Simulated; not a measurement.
# How fast states decay through Be3N2, part 4 of 4

How good a tunnel barrier is Be3N2, and along which direction does it leak most?

PBE DFT, plane waves, PAW files (the session's first sound run).

So far, decay constant at the filling level, slowest listed point (Å⁻¹): step 3 (complex bands, plane (001), k-mesh 9×9×9) 0.261; step 7 (complex bands, plane (101), k-mesh 9×9×9) 0.294; step 9 (complex bands under strain, strain -0.04) 0.265; step 11 (complex bands under strain, strain -0.02) 0.263; step 13 (complex bands under strain, strain 0.02) 0.266.

## 14. Band edges under strain, strain 0.04

This step: PBE DFT, plane waves, PAW files.

The edges again under strain +0.04, with the ions at fixed fractions.

File input.yaml:

```yaml
crystal:
  lattice:
    - [2.9531945154, 0.0, 0.0]
    - [1.4765972577, 2.5575414727, 0.0]
    - [1.4765972577, 0.8525138242, 5.0608642893]
  atoms:
    - { symbol: Be, position: [0.14099892, 0.14099892, 0.57700324] }
    - { symbol: Be, position: [0.68230544, 0.68230544, 0.95308368] }
    - { symbol: Be, position: [0.91119323, 0.91119323, 0.26642031] }
    - { symbol: "N", position: [0.79583732, 0.79583732, 0.61248804] }
    - { symbol: "N", position: [0.29156509, 0.29156509, 0.12530473] }
kpoints:
  mp_grid: { grid: [9, 9, 9] }
  band_path: { path: [VBM, CBM], npoints: 30 }
scf:
  occupations: { method: fixed }
hamiltonian:
  xc: pbe
output:
  eigenvalues: true
```

Command:

```bash
$ dft run input.yaml --threads 2 --pin off --max-ram 4096MiB --backend cpu --events-out ev --progress --plain --runs-dir out
```

Numbers of over 12 decimals in the logs are rounded to 6 here.

The log of the run:

```text
[...]
Crystal: 5 atoms, lattice volume = 38.224 Å³
Basis set: ecut = 420 eV, 725 PW (Γ)
Bands: 13, of which v1, the nominal top of the filled ones, is band 8 counted from 1 (7 counted from 0)
Symmetry: 6 space group operations
[...]
k-points: 85 of 729 (time reversal used)
[...]
--- Band table (eV; the first three rows and the last of 85) ---
  k-point 0: bands = [... 4 lower, 5.6471, 6.3143, 6.7020, 6.7020, 11.5189, 13.6936, 14.5769, 14.5769, ... 1 higher]
  k-point 1: bands = [... 4 lower, 5.6642, 6.0247, 6.6724, 6.6724, 11.6830, 13.7549, 14.6461, 14.6461, ... 1 higher]
  k-point 2: bands = [... 4 lower, 5.7127, 5.7127, 6.5931, 6.5931, 12.0231, 13.9379, 14.8309, 14.8309, ... 1 higher]
  k-point 84: bands = [... 4 lower, 2.4517, 3.1596, 3.9138, 5.0315, 11.7380, 13.4253, 15.5642, 17.2293, ... 1 higher]
[key lines of the parts left out:]
SCF converged after 6 iterations
Free energy (F): -1051.084737 eV
Fermi energy:    6.701976 eV
```

Run time: 10 s. Hardware: 2 threads of Arm Neoverse N1, shared host; peak memory 0.3 GiB.

The searched edges give 2.69 eV, under the 2.86 eV of the mesh, which misses an edge.

## 15. Side by side

Times are for 2 threads of Arm Neoverse N1, shared host. The series side by side:

```tsv
no.	strain	gap on the k-mesh (eV)	time	memory (GiB)
1	-0.04	3.065	6.5 s	0.3
2	-0.02	3.019	7.1 s	0.3
3	0.02	2.914	9.4 s	0.3
4	0.04	2.857	10 s	0.3
```

## 16. Complex bands under strain, strain 0.04

This step: PBE DFT, plane waves, PAW files; complex bands by layer matching along the plane's normal.

The complex bands of the strained cell.

input.yaml: that of step 14 with these lines changed.

```diff
@@ -13,3 +13,2 @@
   mp_grid: { grid: [9, 9, 9] }
-  band_path: { path: [VBM, CBM], npoints: 30 }
 scf:
@@ -20 +19,6 @@
   eigenvalues: true
+  transmission:
+    leads: [[0, 0]]
+    kpoints: [[0.0, 0.0], [0.0, -0.5]]
+    e_range: [-1.0, 3.69]
+    de: 0.12
```

The log of the run:

```text
[...]
Crystal: 5 atoms, lattice volume = 38.224 Å³
Basis set: ecut = 420 eV, 725 PW (Γ)
Bands: 13, of which v1, the nominal top of the filled ones, is band 8 counted from 1 (7 counted from 0)
Symmetry: 6 space group operations
[...]
k-points: 85 of 729 (time reversal used)
[...]
k-point 84: bands = [... 4 lower, 2.4517, 3.1596, 3.9138, 5.0315, 11.7380, 13.4253, 15.5642, 17.2293, ... 1 higher]
--- Transmission ---
  basis      : 61 plane waves across, 7 finite elements along
  points     : 2, as listed
[...]
crystal 0  : Be3N2, at the sites [0, 0], period 5.0609 Å: whole cells are its period
[...]
channels       : 0.000000e0 a spin
[...]
slowest decay  : 0.2630 /Å at (0.0000, -0.5000)
[key lines of the parts left out:]
SCF converged after 6 iterations
Free energy (F): -1051.084737 eV
Fermi energy:    6.701976 eV
```

The job ended after 8 s (2 threads; peak memory 0.31 GiB; 14 s of CPU time).

At the listed wavevectors the last open channel is at -0.04 eV and the next at +2.72 eV on the grid. At +1.40 eV, the grid energy nearest the filling level (the middle of the gap on the SCF mesh), the slowest state at the listed wavevectors decays with κ = 0.263 Å⁻¹, its amplitude falling by e over 3.8 Å; the first such run, plane (001), gave 0.261 Å⁻¹ over as many of its listed wavevectors.

## 17. Comparing the runs

Times are for 2 threads of Arm Neoverse N1, shared host. The runs compared:

```tsv
no.	strain	decay constant at the filling level, slowest listed point (Å⁻¹)	gap on the k-mesh (eV)	time	memory (GiB)
1	-0.04	0.2651	3.065	6.1 s	0.3
2	-0.02	0.2633	3.019	7.8 s	0.3
3	0.02	0.2656	2.914	7 s	0.3
4	0.04	0.263	2.857	8 s	0.31
```

## 18. A check of the settings

In this try the input is made faulty on purpose, to show what that does.

This step: PBE DFT, plane waves, PAW files; complex bands by layer matching along the plane's normal; changed: scf.max_iter = 2.5.

input.yaml: that of step 16 with these lines changed.

```diff
@@ -2,5 +2,5 @@
   lattice:
-    - [2.9531945154, 0.0, 0.0]
-    - [1.4765972577, 2.5575414727, 0.0]
-    - [1.4765972577, 0.8525138242, 5.0608642893]
+    - [2.839610111, 0.0, 0.0]
+    - [1.4198050555, 2.459174493, 0.0]
+    - [1.4198050555, 0.819724831, 4.8662156628]
   atoms:
@@ -15,2 +15,3 @@
   occupations: { method: fixed }
+  max_iter: 2.5
 hamiltonian:
@@ -21,4 +22,4 @@
     leads: [[0, 0]]
-    kpoints: [[0.0, 0.0], [0.0, -0.5]]
-    e_range: [-1.0, 3.69]
+    kpoints: [[0.0, 0.0], [0.0, -0.5], [0.5, 0.0]]
+    e_range: [-1.0, 3.78]
     de: 0.12
```

The log of the run:

```text
Error: YAML parse error: error: line 16 column 13: invalid u64
  --> <input>:16:13
   |
14 | scf:
15 |   occupations: { method: fixed }
16 |   max_iter: 2.5
   |             ^ invalid u64
17 | hamiltonian:
18 |   xc: pbe
   |
```

It took 0.04 s on 2 threads; peak memory 0.05 GiB.

The program refused the input before any cycle.

The program's message: “Error: YAML parse error: error: line 16 column 13: invalid u64”

The change that led to it: scf.max_iter = 2.5.

## 19. Summary of results

* band gap: 2.78 eV
* least decay constant at mid-gap, normal to (001): 0.261 Å⁻¹
* least decay constant at mid-gap, normal to (110): 0.290 Å⁻¹
* least decay constant at mid-gap, normal to (101): 0.294 Å⁻¹
* least decay constant on a mesh, normal to (001): 0.269 Å⁻¹
* least decay constant on a mesh, normal to (110): 0.290 Å⁻¹
* least decay constant, strain -0.04: 0.265 Å⁻¹
* least decay constant, strain -0.02: 0.263 Å⁻¹
* least decay constant, strain +0.02: 0.266 Å⁻¹
* least decay constant, strain +0.04: 0.263 Å⁻¹

With PBE, the slowest decay at the wavevectors tried is κ = 0.261 Å⁻¹, normal to (001). Through such a film the transmission near mid-gap falls as exp(−2κd), a factor of ten every 4.4 Å. The directions tried decay at nearly the same rate. A free electron under a barrier of half the gap would need a mass of 0.19 mₑ to decay at this rate. The slowest decay isn't at the zone centre. A semilocal functional narrows gaps, so real decay constants are likely larger.

[Logs are printed without paths, hosts, clocks, repeated set-up lines and the standing remarks that a program may print on its own settings, such as how far it seeks lower states.]

[Hosts, paths, dates, database ids (printed as entryN), source tags and the programs' standing remarks are cut or masked in the printed files.]
